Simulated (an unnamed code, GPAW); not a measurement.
# Optical spectrum of LiZnF3 (model structure), level by level

Aim: to see which settings the spectrum of LiZnF3 (model structure) depends on. The structure is a model built here, which may or may not match a known phase. It was built so: All Mg replaced by Zn and Na replaced by Li in the Pm-3m structure of NaMgF3. The cell is first relaxed with the unnamed code.

Main program and level: GPAW 26.7.0; DFT, revPBE, plane-wave PAW (GPAW data sets), scalar-relativistic, RPA, optical limit.

**1. The starting structure**

It takes space group Pm-3m (No. 221, cubic). The conventional cell has a = 3.527 Å, b = 3.527 Å, c = 3.527 Å, α = 90.00°, β = 90.00°, γ = 90.00°. Nearest to Zn lie 6 F at 1.76 Å. F has 2 Zn at 1.76 Å nearest. Nearest to Li lie 12 F at 2.49 Å. All Mg replaced by Zn and Na replaced by Li in the Pm-3m structure of NaMgF3. Farther neighbours and most contacts between anions are not listed.

Coordinates:

```cif
data_structure
_symmetry_space_group_name_H-M 'P 1'
_symmetry_Int_Tables_number 1
_cell_length_a 3.5268
_cell_length_b 3.5268
_cell_length_c 3.5268
_cell_angle_alpha 90.000
_cell_angle_beta 90.000
_cell_angle_gamma 90.000
_cell_volume 43.87
loop_
_atom_site_label
_atom_site_type_symbol
_atom_site_fract_x
_atom_site_fract_y
_atom_site_fract_z
_atom_site_occupancy
Zn1 Zn 0.50000 0.50000 0.50000 1
F2 F 0.00000 0.50000 0.50000 1
F3 F 0.50000 0.00000 0.50000 1
F4 F 0.50000 0.50000 0.00000 1
Li5 Li 0.00000 0.00000 0.00000 1
```

**2. Relaxation**

Spectra hang on bond lengths, so the cell is first brought to its minimum.

This step: DFT, revPBE, plane-wave PAW, default files, scalar-relativistic, relaxation (unnamed code).

File input.yaml:

```yaml
crystal:
  lattice:
    - [3.52682636, 0.0, 0.0]
    - [0.0, 3.52682636, 0.0]
    - [0.0, 0.0, 3.52682636]
  atoms:
    - { symbol: Zn, position: [0.5, 0.5, 0.5] }
    - { symbol: F, position: [0.0, 0.5, 0.5] }
    - { symbol: F, position: [0.5, 0.0, 0.5] }
    - { symbol: F, position: [0.5, 0.5, 0.0] }
    - { symbol: Li, position: [0.0, 0.0, 0.0] }
kpoints:
  mp_grid: { grid: [6, 6, 6] }
scf:
  occupations: { method: fermi_dirac, width: 0.05 }
hamiltonian:
  xc: revpbe
output:
  forces: true
  stress: true
relax:
  f_tol: 0.02
  max_steps: 50
  cell: {}
```

Launch:

```console
$ dft run input.yaml --threads 1 --pin off --max-ram 4096MiB --backend cpu --events-out ev --progress --plain --runs-dir out
```

Numbers of over 12 decimals in the logs are rounded to 6 here.

Output:

```text
Engine: dft, aarch64-unknown-linux-gnu
Pseudopotentials: kind: paw
Pseudopotential: Zn, paw, valence charge 12, recommended cutoff 420 eV (normal), Zn.paw
Pseudopotential: F, paw, valence charge 7, recommended cutoff 420 eV (normal), F.paw
Pseudopotential: Li, paw, valence charge 3, recommended cutoff 420 eV (normal), Li.paw
Functional definition: revPBE
  parameter kappa = 1.245
[...]
cell:  # Å, volume = 67.5253 Å³
    - [4.072134, 0, 0]
    - [0, 4.072134, 0]
    - [0, 0, 4.072134]
  atoms:
    - { symbol: Zn, position: [0.500000, 0.500000, 0.500000] }
    - { symbol: F, position: [0, 0.500000, 0.500000] }
    - { symbol: F, position: [0.500000, 0, 0.500000] }
    - { symbol: F, position: [0.500000, 0.500000, 0] }
    - { symbol: Li, position: [0, 0, 0] }
[key lines of the parts left out:]
SCF converged after 8 iterations
Free energy (F): -5961.006756 eV
Fermi energy:    3.625414 eV
P = ⅓ Tr σ = 0.0183 GPa (0.183 kbar)
```

Run time: 20 s. Hardware: 1 thread of Arm Neoverse V2, shared host; peak memory 0.34 GiB.

Relaxation path:

| step | energy less that of the first step (eV) | largest force component (eV/Å) | pressure (GPa) | volume (Å³) |
| --- | --- | --- | --- | --- |
| 1 | 0.0000 | 0.0000 | 76.76 | 43.87 |
| 2 | -2.1929 | 0.0000 | 35.39 | 50.44 |
| 3 | -3.0885 | 0.0000 | 6.76 | 57.82 |
| 4 | -3.1265 | 0.0000 | 0.41 | 59.89 |
| 5 | -3.1262 | 0.0000 | 0.00 | 60.03 |
| 6* | -3.5919 | 0.0000 | 10.30 | 60.03 |
| 7 | -3.7351 | 0.0000 | 4.47 | 63.59 |
| 8 | -3.7585 | 0.0000 | 0.59 | 66.63 |
| 9 | -3.7550 | 0.0000 | -0.05 | 67.11 |
| 10 | -3.7553 | 0.0000 | 0.00 | 67.07 |
| 11* | -3.8079 | 0.0000 | 0.48 | 67.07 |
| 12 | -3.8072 | 0.0000 | 0.10 | 67.44 |
| 13 | -3.8069 | 0.0000 | 0.01 | 67.53 |
| 14* | -3.8085 | 0.0000 | 0.02 | 67.53 |

Relaxation steps marked * repeat the geometry before them on a plane-wave basis chosen anew for their cell, so energy and pressure can jump there.

Forces are held to the 48 operations that the run works with; a distortion that breaks them can't arise in this run.

```csv
cell as run,before,after,change
a (Å),3.527,4.072,+15.5 %
b (Å),3.527,4.072,+15.5 %
c (Å),3.527,4.072,+15.5 %
volume (Å³/atom),8.77,13.51,+53.9 %
```

The relaxed structure:

```
Zn F Li
1.0
     4.07213    0.00000    0.00000
     0.00000    4.07213    0.00000
     0.00000    0.00000    4.07213
Zn F Li
1 3 1
Direct
  0.50000 0.50000 0.50000
  0.00000 0.50000 0.50000
  0.50000 0.00000 0.50000
  0.50000 0.50000 0.00000
  0.00000 0.00000 0.00000
```

The relaxation ends with a pressure of 0.02 GPa.

**3. Ground state**

First the ground state: is it a metal or has it a gap?

This step: DFT, revPBE, plane-wave PAW (GPAW data sets), scalar-relativistic, ground state (GPAW 26.7.0).

File gs.py:

```python
from ase import Atoms
from ase.dft.bandgap import bandgap
from gpaw import GPAW, PW, FermiDirac

atoms = Atoms(['Zn', 'F', 'F', 'F', 'Li'],
              cell=[[4.07213421, 0.00000000, 0.00000000],
                    [0.00000000, 4.07213421, 0.00000000],
                    [0.00000000, 0.00000000, 4.07213421]],
              scaled_positions=[[0.50000000, 0.50000000, 0.50000000],
                                [1.00000000, 0.50000000, 0.50000000],
                                [0.50000000, 1.00000000, 0.50000000],
                                [0.50000000, 0.50000000, 0.00000000],
                                [0.00000000, 1.00000000, 0.00000000]],
              pbc=[True, True, True])
atoms.calc = GPAW(mode=PW(400), xc='revPBE', kpts={'size': (6, 6, 6), 'gamma': True},
                  occupations=FermiDirac(0.05), maxiter=150, txt='gs.txt')
print('energy (eV)', atoms.get_potential_energy())
print('Fermi level (eV)', atoms.calc.get_fermi_level())
print('valence electrons', atoms.calc.get_number_of_electrons())
print('gap (eV)', bandgap(atoms.calc, output=None)[0])
print('direct gap (eV)', bandgap(atoms.calc, direct=True, output=None)[0])
atoms.calc.write('gs.gpw')
```

Launch:

```console
$ OMP_NUM_THREADS=1 python gs.py
```

Output:

```text
__  _  _
 | _ |_)|_||  |
 |__||  | ||/\| - 26.7.0

Versions:
  Python: 3.12.14
  ASE:    3.29.0
  Numpy:  2.5.5
  Scipy:  1.18.1
  Libxc:  7.0.0

Input parameters:
  mode=PW(ecut=400.0),
  kpts=MonkhorstPack(size=(6, 6, 6), gamma=True),
  maxiter=150,
  occupations=Occupations(name='fermi-dirac', width=0.05, fixmagmom=False),
  xc=XC(name='revPBE')

Diagonalizing LCAO Hamiltonian
Converting LCAO to pw mode
[...]
|         23 |        12.699 |     0.000 |
|         24 |        16.580 |     0.000 |

Gap: 3.255 eV
Transition (v -> c):
  (s=0, k=17, n=16, [0.50, 0.50, 0.17]) -> (s=0, k=0, n=17, [0.00, 0.00, 0.00])
Direct/indirect transitions are different
Direct gap: 5.215 eV
Transition at: (s=0, k=0, n=16, [0.00, 0.00, 0.00])

--- standard output ---
energy (eV) -15.562179
Fermi level (eV) 1.287409
valence electrons 34.0
gap (eV) 3.255471
direct gap (eV) 5.215091
[key lines of the parts left out:]
Converged in 10 steps
Free energy:     -15.562179
dipole moment: (-14.611252, -14.611252, -14.611252)  # |e|*Ang
```

Numbers from this step:

```
energy                 : -15.56 eV
Fermi energy           : 1.287 eV
gap on the k-mesh      : 3.255 eV
direct gap on the mesh : 5.215 eV
electrons              : 34
```

There is a gap, 3.26 eV on this mesh (points off the mesh can give less), so no carriers' term is needed.

**4. Bands for the response**

At the fixed density, many empty bands are solved on the mesh of the response, since the spectrum sums over them.

This step: DFT, revPBE, plane-wave PAW (GPAW data sets), scalar-relativistic, bands at fixed density (GPAW 26.7.0).

File nscf.py:

```python
from ase.dft.bandgap import bandgap
from gpaw import GPAW, FermiDirac

calc = GPAW('gs.gpw').fixed_density(kpts={'size': (6, 6, 6), 'gamma': True}, nbands=47, convergence={'bands': 41},
                                    occupations=FermiDirac(0.001), txt='nscf.txt')
print('gap (eV)', bandgap(calc, output=None)[0])
print('direct gap (eV)', bandgap(calc, direct=True, output=None)[0])
print('top band over the Fermi level (eV)', min(calc.get_eigenvalues(kpt=k)[40] for k in range(len(calc.get_ibz_k_points()))) - calc.get_fermi_level())
calc.write('full.gpw', mode='all')
```

Launch:

```console
$ OMP_NUM_THREADS=1 python nscf.py
```

Output:

```text
Diagonalizing LCAO Hamiltonian
Converting LCAO to pw mode
convergence criteria:
- Maximum integral of absolute [eigenst]ate change: 4e-08 eV^2 / valence electron
maximum number of iterations: 150

SCF iterations
|iter     |      energy | eigst |  dens |
|iter:   1||             | +3.41 |       |
|iter:   2||             | +2.28 |       |
|iter:   3||             | +1.80 |       |
[...]
|iter:  13||             | -5.92 |       |
|iter:  14||             | -7.08 |       |
|iter:  15||             | -7.93c|       |
SCF steps: 15
  __  _  _
 | _ |_)|_||  |
 |__||  | ||/\| - 26.7.0

Versions:
  Python: 3.12.14
  ASE:    3.29.0
  Numpy:  2.5.5
  Scipy:  1.18.1
  Libxc:  7.0.0

Input parameters:
  mode=PW(ecut=400.0),
  convergence={'bands': 41},
  gpts=array([20, 20, 20]),
  kpts=MonkhorstPack(size=(6, 6, 6), gamma=True),
  maxiter=150,
  nbands=47,
  occupations=Occupations(name='fermi-dirac', width=0.001, fixmagmom=False),
  parallel={},
  xc=XC(name='revPBE')

--- standard output ---
gap (eV) 3.255471
direct gap (eV) 5.215091
top band over the Fermi level (eV) 26.049275
```

**5. Dielectric function, RPA**

Transitions between filled and empty bands, summed over the zone, give the optical response, so mesh, band count and broadening shape it.

The induced potential is part of this response.

This step: DFT, revPBE, plane-wave PAW (GPAW data sets), scalar-relativistic, RPA, optical limit (GPAW 26.7.0).

File df.py:

```python
from gpaw.response.df import DielectricFunction

df = DielectricFunction('full.gpw', frequencies={'type': 'nonlinear', 'domega0': 0.03, 'omega2': 8},
                        ecut=80,
                        eta=0.1,
                        nbands=41,
                        txt='df.txt')
for direction in ['x']:
    df.get_dielectric_function(xc='RPA', direction=direction, filename=f'df_{direction}.csv')
```

Launch:

```console
$ OMP_NUM_THREADS=1 python df.py
```

Output:

```text
Using integrator: PointIntegrator
NonLinearFrequencyDescriptor(from 0.000 to 52.232 eV, 471 points)
Nonperiodic BCs:  [False False False]
Using integrator: PointIntegrator
NonLinearFrequencyDescriptor(from 0.000 to 52.232 eV, 471 points)
Nonperiodic BCs:  [False False False]

Calculating chi0 body with:
    Ground state adapter containing:
    Number of spins: 1
    Number of kpoints: 216
    Number of irreducible kpoints: 20
    Number of completely occupied states: 17
    Number of partially occupied states: 17

    Linear response parametrization:
    q_c: [0.0, 0.0, 0.0]
[...]
Calculating chi0 optical extensions with:
    Ground state adapter containing:
    Number of spins: 1
    Number of kpoints: 216
    Number of irreducible kpoints: 20
    Number of completely occupied states: 17
    Number of partially occupied states: 17

    Linear response parametrization:
    Number of frequency points: 471
    Planewave cutoff: 80.0
    Number of bands: 41
    Number of planewaves: 93
    Broadening (eta): 0.1
Integrating chi0 head and wings.

Symmetries of q_c:
    Direct symmetries (Uq -> q): 48
    Indirect symmetries (TUq -> q): 0
In total 48 allowed symmetries.

20 groups of equivalent kpoints. 90.740741% reduction.

Integral kind: spectral function wings
```

Read-outs, printed or worked out from the files:

```
electronic dielectric constant ε∞, mean over x, y and z (by symmetry where fewer were run) : 2.076
```

The Im ε, E ∥ x has structure finer than the step of the table below, so its rows give means over 1 eV, whole bins alone (the curve runs from 0 to 19.9 eV). Peaks (eV: height): 5.6: 1.45, 6.0: 1.39, 6.5: 1.40, 7.0: 1.66, 12.7: 1.80, 13.8: 1.5, 14.8: 1.37.

Sum at mesh points, not converged in k; values under the direct gap are tails of Lorentzian lines. Im ε, E ∥ x against photon energy; means over each step:

photon energy (eV), Im ε, E ∥ x and a bar:
```
        1       0.00 
        2       0.01 
        3       0.01 
        4       0.02 
        5       0.19 ####
        6       1.14 ########################
        7       1.27 ###########################
        8       1.04 ######################
        9       0.96 ####################
       10       0.97 ####################
       11       0.99 #####################
       12       1.40 ##############################
       13       1.42 ##############################
       14       1.30 ###########################
       15       1.27 ###########################
       16       1.10 #######################
       17       0.60 #############
       18       0.50 ##########
       19       0.83 ##################
```

**6. Broadening, 0.3 eV**

Only the lines' width or shape changes, not the transitions.

df.py: that of step 5 with these lines changed.

```diff
@@ -4,3 +4,3 @@
                         ecut=80,
-                        eta=0.1,
+                        eta=0.3,
                         nbands=41,
```

Launch:

```console
$ OMP_NUM_THREADS=1 python df.py
```

Output:

```text
Using integrator: PointIntegrator
NonLinearFrequencyDescriptor(from 0.000 to 52.232 eV, 471 points)
Nonperiodic BCs:  [False False False]
Using integrator: PointIntegrator
NonLinearFrequencyDescriptor(from 0.000 to 52.232 eV, 471 points)
Nonperiodic BCs:  [False False False]

Calculating chi0 body with:
    Ground state adapter containing:
    Number of spins: 1
    Number of kpoints: 216
    Number of irreducible kpoints: 20
    Number of completely occupied states: 17
    Number of partially occupied states: 17

    Linear response parametrization:
    q_c: [0.0, 0.0, 0.0]
[...]
Calculating chi0 optical extensions with:
    Ground state adapter containing:
    Number of spins: 1
    Number of kpoints: 216
    Number of irreducible kpoints: 20
    Number of completely occupied states: 17
    Number of partially occupied states: 17

    Linear response parametrization:
    Number of frequency points: 471
    Planewave cutoff: 80.0
    Number of bands: 41
    Number of planewaves: 93
    Broadening (eta): 0.3
Integrating chi0 head and wings.

Symmetries of q_c:
    Direct symmetries (Uq -> q): 48
    Indirect symmetries (TUq -> q): 0
In total 48 allowed symmetries.

20 groups of equivalent kpoints. 90.740741% reduction.

Integral kind: spectral function wings
```

Numbers from this step:

| Property | Result |
| --- | --- |
| electronic dielectric constant ε∞, mean over x, y and z (by symmetry where fewer were run) | 2.075 |

The Im ε has structure finer than the step of the table below, so its rows give means over 0.5 eV, whole bins alone (the curve runs from 0 to 19.9 eV). Peaks (eV: height): base run 5.61: 1.45, 6.02: 1.39, 6.49: 1.40, 6.99: 1.66, 12.67: 1.80, 13.77: 1.5, 14.77: 1.37; broadening, 0.3 eV 6.93: 1.27, 12.59: 1.49, 19.33: 0.822.

The runs together. The Im ε by photon energy; means over each step:

```
photon energy (eV)  base run  broadening, 0.3 eV
               0.5   0.00122             0.00366
               1.0   0.00252             0.00753
               1.5   0.00397              0.0119
               2.0   0.00570              0.0170
               2.5   0.00789              0.0235
               3.0    0.0109              0.0324
               3.5    0.0154              0.0456
               4.0    0.0231              0.0681
               4.5    0.0406               0.116
               5.0     0.153               0.267
               5.5     0.794               0.693
               6.0      1.04               0.999
               6.5      1.25                1.16
               7.0      1.39                1.22
               7.5      1.17                1.13
               8.0      1.07                1.03
               8.5     0.941               0.945
               9.0     0.919               0.936
               9.5     0.954               0.942
              10.0     0.957               0.960
              10.5     0.984               0.988
              11.0     0.994                1.01
              11.5      1.10                1.12
              12.0      1.43                1.34
              12.5      1.62                1.46
              13.0      1.39                1.36
              13.5      1.24                1.26
              14.0      1.36                1.28
              14.5      1.24                1.23
              15.0      1.28                1.23
              15.5      1.23                1.18
              16.0      1.14                1.06
              16.5     0.830               0.835
              17.0     0.591               0.634
              17.5     0.377               0.487
              18.0     0.465               0.538
              18.5     0.783               0.713
              19.0     0.760               0.761
              19.5     0.876               0.780
```

ε∞ hardly moves (2.076 to 2.075).

**7. Scissors of 1 eV**

A scissors shift moves all empty bands up rigidly, as a cheap stand-in for the quasiparticle correction.

df.py: that of step 6 with these lines changed.

```diff
@@ -4,4 +4,5 @@
                         ecut=80,
-                        eta=0.3,
+                        eta=0.1,
                         nbands=41,
+                        eshift=1,
                         txt='df.txt')
```

Launch:

```console
$ OMP_NUM_THREADS=1 python df.py
```

Output:

```text
Using integrator: PointIntegrator
NonLinearFrequencyDescriptor(from 0.000 to 52.232 eV, 471 points)
Nonperiodic BCs:  [False False False]
Using integrator: PointIntegrator
NonLinearFrequencyDescriptor(from 0.000 to 52.232 eV, 471 points)
Nonperiodic BCs:  [False False False]

Calculating chi0 body with:
    Ground state adapter containing:
    Number of spins: 1
    Number of kpoints: 216
    Number of irreducible kpoints: 20
    Number of completely occupied states: 17
    Number of partially occupied states: 17

    Linear response parametrization:
    q_c: [0.0, 0.0, 0.0]
[...]
Calculating chi0 optical extensions with:
    Ground state adapter containing:
    Number of spins: 1
    Number of kpoints: 216
    Number of irreducible kpoints: 20
    Number of completely occupied states: 17
    Number of partially occupied states: 17

    Linear response parametrization:
    Number of frequency points: 471
    Planewave cutoff: 80.0
    Number of bands: 41
    Number of planewaves: 93
    Broadening (eta): 0.1
Integrating chi0 head and wings.

Symmetries of q_c:
    Direct symmetries (Uq -> q): 48
    Indirect symmetries (TUq -> q): 0
In total 48 allowed symmetries.

20 groups of equivalent kpoints. 90.740741% reduction.

Integral kind: spectral function wings
```

This step gave:

| Item | Value |
| --- | --- |
| electronic dielectric constant ε∞, mean over x, y and z (by symmetry where fewer were run) | 1.983 |

The Im ε has structure finer than the step of the table below, so its rows give means over 1 eV, whole bins alone (the curve runs from 0 to 19.9 eV). Peaks (eV: height): base run 5.6: 1.45, 6.0: 1.39, 6.5: 1.40, 7.0: 1.66, 12.7: 1.80, 13.8: 1.5, 14.8: 1.37; scissors of 1 eV 6.7: 1.43, 7.0: 1.36, 7.5: 1.40, 8.0: 1.70, 13.7: 1.78, 14.8: 1.50, 15.7: 1.36.

The runs together. Table of Im ε by photon energy; means over each step:

```csv
photon energy (eV),base run,scissors of 1 eV
1,0.00254,0.00174
2,0.00575,0.00381
3,0.0111,0.00672
4,0.0242,0.0118
5,0.190,0.0248
6,1.14,0.191
7,1.27,1.14
8,1.04,1.27
9,0.961,1.04
10,0.973,0.963
11,0.991,0.974
12,1.40,0.993
13,1.42,1.41
14,1.30,1.43
15,1.27,1.30
16,1.10,1.27
17,0.596,1.10
18,0.499,0.596
19,0.832,0.500
```

ε∞ goes from 2.08 to 1.98.

[end of part 1 of 2]

[Machine, clock and banner lines and Python warnings are left out of the logs.]

[Logs are printed without paths, hosts, clocks, repeated set-up lines and the standing remarks that a program may print on its own settings, such as how far it seeks lower states.]

[Hosts, paths, dates, database ids (printed as entryN), source tags and the programs' standing remarks are cut or masked in the printed files.]
